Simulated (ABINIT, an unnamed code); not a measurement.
# AlHO2 (Pmn2_1): one GW calculation in two programs, part 2 of 2

Aim: repeat a many-body step on AlHO2 (Pmn2_1) in a second program.

ABINIT 10.8.3 and the unnamed code; LDA and many-body steps on it, plane waves. Known limits of the many-body steps: not at the basis limit; coarse k mesh.

So far. Step 3 (Screening, 4×2×2 mesh, 53 bands, screening to 114.3 eV): Local fields lower ε∞ by 6 %. On a Γ-centred mesh this coarse the value itself is usually too large, while a short band sum pulls it down. Step 4 (ABINIT, norm-conserving, Godby-Needs plasmon pole): The gap on the mesh goes from 6.01 eV to 8.50 eV, a correction of +2.49 eV.

## (6) ABINIT, norm-conserving, contour deformation

This step: G0W0 on LDA, plane waves, norm-conserving pseudopotentials.

Input file run.abi:

```
acell 3*1.0 Angstrom
rprim 
  2.832030000000 0.000000000000 0.000000000000
  0.000000000000 4.224170000000 0.000000000000
  0.000000000000 0.000000000000 4.712470000000
ntypat 3
znucl 13 1 8
natom 8
typat 1 1 2 2 3 3 3 3
xred 
  0.000000000000 0.725100000000 0.000000000000
  0.500000000000 0.274900000000 0.500000000000
  0.000000000000 0.800200000000 0.483400000000
  0.500000000000 0.199800000000 0.983400000000
  0.000000000000 0.501300000000 0.656000000000
  0.500000000000 0.498700000000 0.156000000000
  0.000000000000 0.000800000000 0.353000000000
  0.500000000000 0.999200000000 0.853000000000
pp_dirpath "pseudos"
pseudos "Al.upf, H.upf, O.upf"
ecut 36
ngkpt 4 2 2
nshiftk 1
shiftk 0 0 0
kptopt 1
chksymbreak 0
istwfk *1
occopt 1
irdwfk 1
optdriver 4
nband 53
gwcalctyp 2
ecutsigx 36
symsigma 1
nkptgw 1
kptgw 
  0.0000000000 0.0000000000 0.0000000000
bdgw 
  15 18
ecuteps 4.2
irdscr 1
indata_prefix "in"
outdata_prefix "out"
tmpdata_prefix "tmp"
```

The run is started by

```bash
OMP_NUM_THREADS=1 mpirun -n 4 abinit run.abi > log
```

Numbers of over 12 decimals in the logs are rounded to 6 here.

Output:

```text
.Version 10.8.3 of ABINIT. v10.8.2 released Aug 2026.

 Symmetries : space group Pm n 2_1 (# 31); Bravais oP (primitive ortho.)
[... echo of the input left out ...]
== DATASET  1 ==================================================================
-   mpi_nproc: 4, omp_nthreads: 1 (-1 if OMP is not activated)

--- !DatasetInfo
iteration_state: {dtset: 1, }
dimensions: {natom: 8, nkpt: 12, mband: 53, nsppol: 1, nspinor: 1, nspden: 1, mpw: 3944, }
cutoff_energies: {ecut:  36.0, pawecutdg:  -1.0, }
electrons: {nelect:   3.20000000E+01, charge:   0.00000000E+00, occopt:   1.00000000E+00, tsmear:   1.00000000E-02, }

 SIGMA: Calculation of the GW corrections

 Based on a program developped by R.W. Godby, V. Olevano, G. Onida, and L. Reining.
 Incorporated in ABINIT by V. Olevano, G.-M. Rignanese, and M. Torrent.
.Using double precision arithmetic ; gwpc =  8

[... cell and pseudopotentials left out ...]
--------------------------------------------------------------------------------

 ==== K-mesh for the wavefunctions ====
 Number of points in the irreducible wedge :    12
[... list of points left out ...]
 Together with  4 symmetry operations and time-reversal symmetry
 yields    16 points in the full Brillouin Zone.

 ==== Q-mesh for screening function ====
 Number of points in the irreducible wedge :    12
[... list of points left out ...]
 Together with  4 symmetry operations and time-reversal symmetry
 yields    16 points in the full Brillouin Zone.

 vcoul_init : cutoff-mode = AUXILIARY_FUNCTION
 q-points for optical limit:   1
     1)      0.000010    0.000020    0.000030
 setmesh: FFT mesh size selected  =    30x   45x   50
          total number of points  =        67500

 Number of electrons calculated from density =   32.0000; Expected =   32.0000
[...]
number of symmetry operations                       4
 number of k-points in BZ                           16
 number of q-points in BZ                           16
 number of frequencies for dSigma/dE                 9
 frequency step for dSigma/dE [eV]                0.25
 number of omega for Sigma on real axis              0
 max omega for Sigma on real axis  [eV]           0.00
 zcut for avoiding poles [eV]                     0.10

 EPSILON^-1 parameters (SCR file):
 dimension of the eps^-1 matrix on file            163
 dimension of the eps^-1 matrix used               163
 number of plane-waves for wavefunctions          3891
 number of bands                                    53
 number of q-points in IBZ                          12
 number of frequencies                              24
 number of real frequencies                         16
 number of imag frequencies                          8

 matrix elements of self-energy operator (all in [eV])

 Perturbative Calculation

--- !SelfEnergy_ee
iteration_state: {dtset: 1, }
kpoint     : [   0.000,    0.000,    0.000, ]
spin       : 1
KS_gap     :    6.011
QP_gap     :    8.512
Delta_QP_KS:    2.500
data: !SigmaeeData |
     Band     E0 <VxcDFT>   SigX SigC(E0)      Z dSigC/dE  Sig(E)    E-E0       E
       15   4.265 -20.436 -25.850   4.561   0.815  -0.227 -21.131  -0.695   3.570
       15   0.000   0.000   0.000   0.000   0.000   0.000   0.000   0.000   0.000
       16   4.487 -20.268 -25.746   4.640   0.813  -0.229 -20.949  -0.682   3.806
[...]
18  13.455 -10.364  -4.654  -3.417   0.869  -0.151  -8.372   1.992  15.447
       18   0.000   0.000   0.000  -0.000   0.000   0.000  -0.000  -0.000  -0.000

== END DATASET(S) ==============================================================
================================================================================

 -outvars: echo values of variables after computation  --------
           etotal      0.0000000000E+00
            nband          53
             nkpt          12
          spgroup          31
 [... the other variables as echoed above ...]

 Calculation completed.
```

Numbers from this step:

| Property | Result |
| --- | --- |
| G0W0 gap on the points computed | 8.511 eV |
| starting gap on the mesh | 6.011 eV |
| k of the valence top | 0, 0, 0 |
| k of the conduction bottom | 0, 0, 0 |
| Z at the valence top | 0.813 |
| Z at the conduction bottom | 0.854 |
| least direct G0W0 gap on the computed points | 8.511 eV |

Against G0W0 in ABINIT (4×2×2 mesh, 53 bands, screening to 114.3 eV, Godby-Needs plasmon pole), the gap moves by +0.014 eV.

## (7) the unnamed code, norm-conserving, Godby-Needs plasmon pole

This step: unnamed code; G0W0 on LDA, plane waves, norm-conserving pseudopotentials.

Now the one-shot GW correction: screening in the RPA, then the self-energy of the levels asked for.

Input file input.yaml:

```yaml
crystal:
  lattice:
    - [2.83203, 0.0, 0.0]
    - [0.0, 4.22417, 0.0]
    - [0.0, 0.0, 4.71247]
  atoms:
    - { symbol: Al, position: [0.0, 0.7251, 0.0] }
    - { symbol: Al, position: [0.5, 0.2749, 0.5] }
    - { symbol: H, position: [0.0, 0.8002, 0.4834] }
    - { symbol: H, position: [0.5, 0.1998, 0.9834] }
    - { symbol: O, position: [0.0, 0.5013, 0.656] }
    - { symbol: O, position: [0.5, 0.4987, 0.156] }
    - { symbol: O, position: [0.0, 0.0008, 0.353] }
    - { symbol: O, position: [0.5, 0.9992, 0.853] }
kpoints:
  mp_grid: { grid: [4, 2, 2] }
hamiltonian:
  xc: lda
  pseudopotentials: { kind: nc, accuracy: standard }
scf:
  occupations: { method: fixed }
gw:
  n_empty_bands: 37
  ecut_chi: 114.29
  qp_bands: [v2, c2]
  qp_kpoints: [[0.0, 0.0, 0.0]]
  screening: { model: godby_needs }
  pair_densities: pseudo
  plasmon_pole_fit_frequency: 27.9762
basis:
  ecutwfc: 979.61
```

The run is started by

```bash
dft run input.yaml --threads 4 --pin off --max-ram 5529MiB --backend cpu --events-out ev --progress --plain --runs-dir out
```

Output:

```text
Warning: basis.ecutwfc = 979.61 eV is below the records' recommended 1142.878222 eV, and the density's cutoff is lower with it unless basis.ecutrho_ratio is high enough to keep the records' density cutoff: compare with a run at a higher cutoff
Engine: dft, aarch64-unknown-linux-gnu
Pseudopotentials: kind: nc
Pseudopotential: Al, nc, valence charge 3, recommended cutoff 598.650497 eV (normal), Al.nc.paw (PseudoDojo's, or run here from an input of PseudoDojo's; its table is named by hamiltonian.pseudopotentials.accuracy)
Pseudopotential: H, nc, valence charge 1, recommended cutoff 1006.821291 eV (normal), H.nc.paw (PseudoDojo's, or run here from an input of PseudoDojo's; its table is named by hamiltonian.pseudopotentials.accuracy)
Pseudopotential: O, nc, valence charge 6, recommended cutoff 1142.878222 eV (normal), O.nc.paw (PseudoDojo's, or run here from an input of PseudoDojo's; its table is named by hamiltonian.pseudopotentials.accuracy)
Functional definition: SPW92
  exchange = slater_x
  correlation = pw_c
Crystal: 8 atoms, lattice volume = 56.375 Å³
Basis set: ecut = 979.61 eV, 3891 PW (Γ)
Bands: 24, of which v1, the nominal top of the filled ones, is band 16 counted from 1 (15 counted from 0)
Symmetry: 4 space group operations
Space group: Pmn21 (ITA 31), of the structure as read, at distance tolerance 3.8e-5 Å
k-points: 12 of 16
Non-local potential: Al, projectors of the file, l = 0: 2, l = 1: 2, l = 2: 2
Non-local potential: H, projectors of the file, l = 0: 2, l = 1: 1
Non-local potential: O, projectors of the file, l = 0: 2, l = 1: 2, l = 2: 1
Initial density: superposition of atomic densities (chi_scale 0.1, normalization cell, long waves kept (reshape's long-wave potential 0.00 eV rms))
Initial wavefunctions: pseudopotential atomic-orbital guess
Functional: x = slater, c = lda
SCF iter   1: F=—  HF=-1970.338162 eV  |F-HF|=—  |Δ(HF+E_count)|=         —  Δρ=1.34e-1  dr2=8.85e0  ethr=3.10e-3  ⟨swp⟩=5.3  Hψ=1262  notcnv=0  defer=58
preconditioner: auto → none  [insulator: Δε(μ)=7.336 eV  Ē_g=19.173 eV  n_scr=10 (ndim 8)  ℏωp=28.0 eV  f_vac=0.000  ε∞_Penn≈3.1]
SCF iter   2: F=—  HF=-1967.779175 eV  |F-HF|=—  |Δ(HF+E_count)|=    2.56e0  Δρ=6.51e-2  dr2=9.73e-1  ethr=3.10e-3  ⟨swp⟩=3.1  Hψ=668  notcnv=0  defer=67
SCF iter   3: F=—  HF=-1967.515940 eV  |F-HF|=—  |Δ(HF+E_count)|=   2.63e-1  Δρ=2.10e-2  dr2=1.07e-1  ethr=3.04e-3  ⟨swp⟩=2.7  Hψ=542  notcnv=0  defer=66
SCF iter   4: F=—  HF=-1967.500589 eV  |F-HF|=—  |Δ(HF+E_count)|=   1.54e-2  Δρ=9.29e-3  dr2=3.82e-2  ethr=3.35e-4  ⟨swp⟩=2.6  Hψ=448  notcnv=0  defer=72
SCF iter   5: F=—  HF=-1967.490274 eV  |F-HF|=—  |Δ(HF+E_count)|=   1.03e-2  Δρ=8.36e-4  dr2=2.36e-4  ethr=1.19e-4  ⟨swp⟩=2.7  Hψ=485  notcnv=0  defer=72
SCF iter   6: F=—  HF=-1967.490195 eV  |F-HF|=—  |Δ(HF+E_count)|=   7.93e-5  Δρ=2.01e-4  dr2=1.60e-5  ethr=7.39e-7  ⟨swp⟩=2.2  Hψ=490  notcnv=0  defer=72
SCF iter   7: F=—  HF=-1967.490191 eV  |F-HF|=—  |Δ(HF+E_count)|=   3.21e-6  Δρ=4.40e-5  dr2=3.19e-7  ethr=5.00e-8  ⟨swp⟩=2.3  Hψ=406  notcnv=0  defer=55
SCF iter   8: F=-1967.490191 eV  HF=-1967.490191 eV  |F-HF|=2.38e-9  |Δ(HF+E_count)|=   1.01e-8  Δρ=5.04e-6  dr2=4.75e-9  ethr=3.13e-10  ⟨swp⟩=10.6  Hψ=1509  notcnv=0
SCF 1 converged in 8 iterations: F = -1967.490191 eV  dr2 = 4.75e-9
NSCF: frozen V_eff on 12 k-points
G₀W₀ screening: q 1/12
[... further progress lines ...]
SCF converged after 8 iterations
Free energy (F): -1967.490191 eV
Harris-Foulkes:  -1967.490191 eV  (|F-HF|=2.38e-9)
Internal energy: -1967.490191 eV  (E = F + TS)
E sigma→0 (E₀):  -1967.490191 eV
Fermi energy:    6.420580 eV
--- Per-component energies (eV) ---
  E_band       = -10.251025
  E_kinetic    = 1312.144329
  E_local      = -1379.508280  (includes V_loc(G=0)·N_el)
  E_nonlocal   = -286.127981
  E_hartree    = 473.798861
  E_xc         = -538.689099
  E_vxc        = -604.354987  (∫ρ·V_xc dr)
  E_ewald      = -1549.108022
  E_smearing   = -0.000000  (= −TS)
  E_closure    = 0.000000  (closes the sum)
  Σ components = -1967.490191   (vs F -1967.490191, Δ=0.00e0)
--- Band table (eV; the first three rows and the last of 12) ---
  k-point 0: bands = [... 12 lower, 5.3867, 5.8430, 6.1971, 6.4206, 12.4290, 15.3835, 15.5268, 16.9875, ... 4 higher]
  k-point 1: bands = [... 12 lower, 5.4871, 5.4871, 5.6849, 5.6849, 15.0033, 15.0033, 17.2071, 17.2071, ... 4 higher]
  k-point 2: bands = [... 12 lower, 4.9829, 5.4412, 5.6845, 6.3565, 14.6456, 15.0775, 15.3657, 15.4620, ... 4 higher]
  k-point 11: bands = [... 12 lower, 4.4287, 4.4287, 5.6635, 5.6635, 15.8246, 15.8246, 16.3512, 16.3512, ... 4 higher]
--- G₀W₀: ω_p = 27.9762 eV, 16 q-points, 37 empty bands' worth ---
  eigenvalues of the whole cell's RPA ε∞ on this k-mesh (on a slab, of 1 + 4πα/V) = 3.0143, 3.1342, 3.2368; static W/v taken at q = 0 is 0.317816
  GN-PPA: 64900/391635 pairs with Re ω̃² < 0 across q-mesh
  bands read: the sum over 53 bands ends inside a degenerate multiplet in 8 slots, whose members it reads at an even weight; the widest, k=1: bands 53 to 54 (counted from 1) at 1/2 each
    ik  band        ε_KS         Σx   Σc(E_QP)       V_xc       Z   E_QP_lin       E_QP  E_QP is
     0    15      6.1971   -26.1558     4.8655   -20.4349  0.8169     5.3380     5.3417  root
     0    16      6.4206   -26.0514     4.9478   -20.2661  0.8155     5.5794     5.5831  root
     0    17     12.4290    -8.8912    -3.5534   -14.1578  0.8523    14.1536    14.1422  root
     0    18     15.3835    -4.6550    -3.8363   -10.3648  0.8684    17.2714    17.2570  root
```

Elapsed: 8 s, on 4 threads; peak memory 0.46 GiB; 30 s of CPU time.

Reading the cycles: dr2 is the Hartree energy of the density residual (eV), the measure of convergence; HF is the Harris–Foulkes estimate of the energy, which meets the free energy F at convergence.

Numbers from this step:

```
G0W0 gap on the points computed : 8.559 eV
starting gap on the mesh        : 6.008 eV
Z at the valence top            : 0.8155
Z at the conduction bottom      : 0.8523
k of the valence top            : 0, 0, 0
k of the conduction bottom      : 0, 0, 0
gap by the linearised equation  : 8.574 eV
```

Against G0W0 in ABINIT (4×2×2 mesh, 53 bands, screening to 114.3 eV, Godby-Needs plasmon pole), the gap moves by +0.062 eV.

## (8) the unnamed code, PAW, contour deformation

This step: G0W0 on LDA, plane waves, PAW.

Changes to input.yaml since step 7:

```diff
@@ -18,3 +18,2 @@
   xc: lda
-  pseudopotentials: { kind: nc, accuracy: standard }
 scf:
@@ -26,6 +25,2 @@
   qp_kpoints: [[0.0, 0.0, 0.0]]
-  screening: { model: godby_needs }
-  pair_densities: pseudo
-  plasmon_pole_fit_frequency: 27.9762
-basis:
-  ecutwfc: 979.61
+  screening: { model: contour_deformation }
```

Output:

```text
[...]
Crystal: 8 atoms, lattice volume = 56.375 Å³
Basis set: ecut = 420 eV, 1113 PW (Γ)
Bands: 24, of which v1, the nominal top of the filled ones, is band 16 counted from 1 (15 counted from 0)
Symmetry: 4 space group operations
[...]
k-points: 12 of 16
[...]
SCF iter   1: F=—  HF=-3287.389068 eV  |F-HF|=—  |Δ(HF+E_count)|=         —  Δρ=1.46e-2  dr2=1.03e-1  ethr=1.77e-3  ⟨swp⟩=5.1  Hψ=1219  notcnv=0  defer=67
[...]
SCF iter   7: F=-3287.356162 eV  HF=-3287.356162 eV  |F-HF|=3.92e-10  |Δ(HF+E_count)|=   1.11e-8  Δρ=2.86e-6  dr2=1.69e-9  ethr=3.13e-10  ⟨swp⟩=7.7  Hψ=1228  notcnv=0
SCF 1 converged in 7 iterations: F = -3287.356162 eV  dr2 = 1.69e-9
[...]
NSCF: frozen V_eff on 12 k-points
G₀W₀ screening: q 1/12
[... further progress lines ...]
SCF converged after 7 iterations
Free energy (F): -3287.356162 eV
[...]
Internal energy: -3287.356162 eV  (E = F + TS)
E sigma→0 (E₀):  -3287.356162 eV
Fermi energy:    6.456556 eV
[...]
--- Band table (eV; the first three rows and the last of 12) ---
  k-point 0: bands = [... 12 lower, 5.4172, 5.8792, 6.2430, 6.4566, 12.4191, 15.3864, 15.5335, 16.9974, ... 4 higher]
  k-point 1: bands = [... 12 lower, 5.5257, 5.5257, 5.7175, 5.7175, 15.0166, 15.0166, 17.2114, 17.2114, ... 4 higher]
  k-point 2: bands = [... 12 lower, 5.0223, 5.4789, 5.7162, 6.3877, 14.6627, 15.0810, 15.3737, 15.4847, ... 4 higher]
  k-point 11: bands = [... 12 lower, 4.4657, 4.4657, 5.6948, 5.6948, 15.8535, 15.8535, 16.3629, 16.3629, ... 4 higher]
--- G₀W₀: contour deformation, 5 samples at zero and on the imaginary axis and 1 off it, 16 q-points, 37 empty bands' worth ---
[...]
0    15      6.2430   -27.0707     4.8079   -21.7168  0.8089     5.6949     5.6969  root
     0    16      6.4566   -26.9530     4.8962   -21.5207  0.8073     5.9184     5.9204  root
     0    17     12.4191   -11.1490    -3.5960   -16.8258  0.8489    14.5236    14.4998  root
     0    18     15.3864    -5.8946    -3.8735   -11.8885  0.8633    17.5334    17.5069  root
```

It took 4.1 s on 4 threads; peak memory 0.31 GiB; 14 s of CPU time.

Numbers from this step:

* G0W0 gap on the points computed: 8.579 eV
* starting gap on the mesh: 5.963 eV
* Z at the valence top: 0.8073
* Z at the conduction bottom: 0.8489
* k of the valence top: 0, 0, 0
* k of the conduction bottom: 0, 0, 0
* gap by the linearised equation: 8.605 eV

Against G0W0 in ABINIT (4×2×2 mesh, 53 bands, screening to 114.3 eV, contour deformation), the gap moves by +0.068 eV.

## (9) the unnamed code, norm-conserving, contour deformation

This step: G0W0 on LDA, plane waves, norm-conserving pseudopotentials.

Changes to input.yaml since step 8:

```diff
@@ -18,2 +18,3 @@
   xc: lda
+  pseudopotentials: { kind: nc, accuracy: standard }
 scf:
@@ -26 +27,4 @@
   screening: { model: contour_deformation }
+  pair_densities: pseudo
+basis:
+  ecutwfc: 979.61
```

Output:

```text
[...]
Crystal: 8 atoms, lattice volume = 56.375 Å³
Basis set: ecut = 979.61 eV, 3891 PW (Γ)
Bands: 24, of which v1, the nominal top of the filled ones, is band 16 counted from 1 (15 counted from 0)
Symmetry: 4 space group operations
[...]
k-points: 12 of 16
[...]
k-point 11: bands = [... 12 lower, 4.4287, 4.4287, 5.6635, 5.6635, 15.8246, 15.8246, 16.3512, 16.3512, ... 4 higher]
[...]
0    15      6.1971   -26.1558     4.8641   -20.4349  0.8101     5.3353     5.3404  root
     0    16      6.4206   -26.0514     4.9454   -20.2661  0.8085     5.5758     5.5807  root
     0    17     12.4290    -8.8912    -3.5579   -14.1578  0.8476    14.1532    14.1377  root
     0    18     15.3835    -4.6550    -3.8446   -10.3648  0.8627    17.2688    17.2487  root
[key lines of the parts left out:]
SCF converged after 8 iterations
Free energy (F): -1967.490191 eV
Fermi energy:    6.420580 eV
```

Elapsed: 8.5 s, on 4 threads; peak memory 0.46 GiB; 32 s of CPU time.

Numbers from this step:

```yaml
g0w0_gap_on_the_points_computed: 8.557 eV
starting_gap_on_the_mesh: 6.008 eV
k_of_the_valence_top: 0, 0, 0
k_of_the_conduction_bottom: 0, 0, 0
gap_by_the_linearised_equation: 8.577 eV
```

Against G0W0 in ABINIT (4×2×2 mesh, 53 bands, screening to 114.3 eV, contour deformation), the gap moves by +0.046 eV.

## (10) The runs together

Times are wall times on the hardware named with each run, good to a factor of about two.

```tsv
run	mesh	bands	screening cutoff (eV)	DFT gap (eV)	gap on the mesh (eV)	direct (eV)	ε∞ used	time
ABINIT, norm-conserving, Godby-Needs plasmon pole	4×2×2	53	114.3	6.011	8.497	8.497	3.12	-
ABINIT, norm-conserving, contour deformation	4×2×2	53	114.3	6.011	8.511	8.511	3.14	-
unnamed code, norm-conserving, Godby-Needs plasmon pole	4×2×2	53	114.29	6.008	8.559	-	3.13	8 s
unnamed code, PAW, contour deformation	4×2×2	53	114.29	5.963	8.579	-	3.16	4.1 s
unnamed code, norm-conserving, contour deformation	4×2×2	53	114.29	6.008	8.557	-	3.13	8.5 s
```

## (11) Outcome

```json
{"ABINIT, norm-conserving, Godby-Needs plasmon pole": "8.497 eV", "ABINIT, norm-conserving, contour deformation": "8.511 eV", "unnamed code, norm-conserving, Godby-Needs plasmon pole": "8.559 eV", "unnamed code, PAW, contour deformation": "8.579 eV", "unnamed code, norm-conserving, contour deformation": "8.557 eV", "known limits": "not at the basis limit; coarse k mesh"}
```

What this shows: unnamed code, norm-conserving, Godby-Needs plasmon pole lies +0.062 eV from ABINIT, norm-conserving, Godby-Needs plasmon pole; the starts differ by −0.003 eV and the shifts by +0.065 eV. The unnamed code solves the quasiparticle equation for its root while ABINIT linearises it; linearised, the unnamed code gives 8.574 eV, +0.077 eV from ABINIT. The unnamed code, PAW, contour deformation lies +0.068 eV from ABINIT, norm-conserving, contour deformation; the starts differ by −0.049 eV and the shifts by +0.117 eV. The unnamed code solves the quasiparticle equation for its root while ABINIT linearises it; linearised, the unnamed code gives 8.605 eV, +0.094 eV from ABINIT. The unnamed code, norm-conserving, contour deformation lies +0.046 eV from ABINIT, norm-conserving, contour deformation; the starts differ by −0.003 eV and the shifts by +0.049 eV. The unnamed code solves the quasiparticle equation for its root while ABINIT linearises it; linearised, the unnamed code gives 8.577 eV, +0.066 eV from ABINIT. Rows with PAW differ in potentials and in the treatment of core-valence exchange; only pairs with norm-conserving files and the same frequency model test the programs themselves. The unnamed code builds its density on the GW mesh itself and its time holds the whole chain; ABINIT read a density from a denser mesh. Bands and cutoff are finite, so the gap is not at the basis limit. The miss can reach some tenths of an eV and take either sign; the mesh is an error of its own. In the G0W0 runs levels were corrected at 1 k point alone, so a gap called «on the mesh» is the least over those, and an edge elsewhere would be missed. Mesh or cutoff lie under what a gap needs, so these runs test behaviour and cost; their gaps are not to be quoted. The 4×2×2 mesh is coarse for this cell (its supercell is 8 Å along the shortest edge). The RPA ε∞ on it, from the LDA start, is 3.01, 3.13 and 3.24; such meshes misread the long-range screening, most where the gap is narrow.

[Paths, hosts, dates, memory and timing lines, banners, echoed tables and standing remarks are left out of the program output.]

[Logs are printed without paths, hosts, clocks, repeated set-up lines and the standing remarks that a program may print on its own settings, such as how far it seeks lower states.]

[Runs of the session that timed out or met a known fault of the program may be left out.]

[Hosts, paths, dates, database ids (printed as entryN), source tags and the programs' standing remarks are cut or masked in the printed files.]

[G0W0 gaps are taken among the corrected bands and points alone; a level outside them can change the order at an edge.]

[Where the unnamed code stands beside ABINIT at settings called matched, ABINIT's density can come from a denser mesh and the files from another edition; pairs whose starting gaps differed by over 0.03 eV were left out, so agreement reads better than it is.]
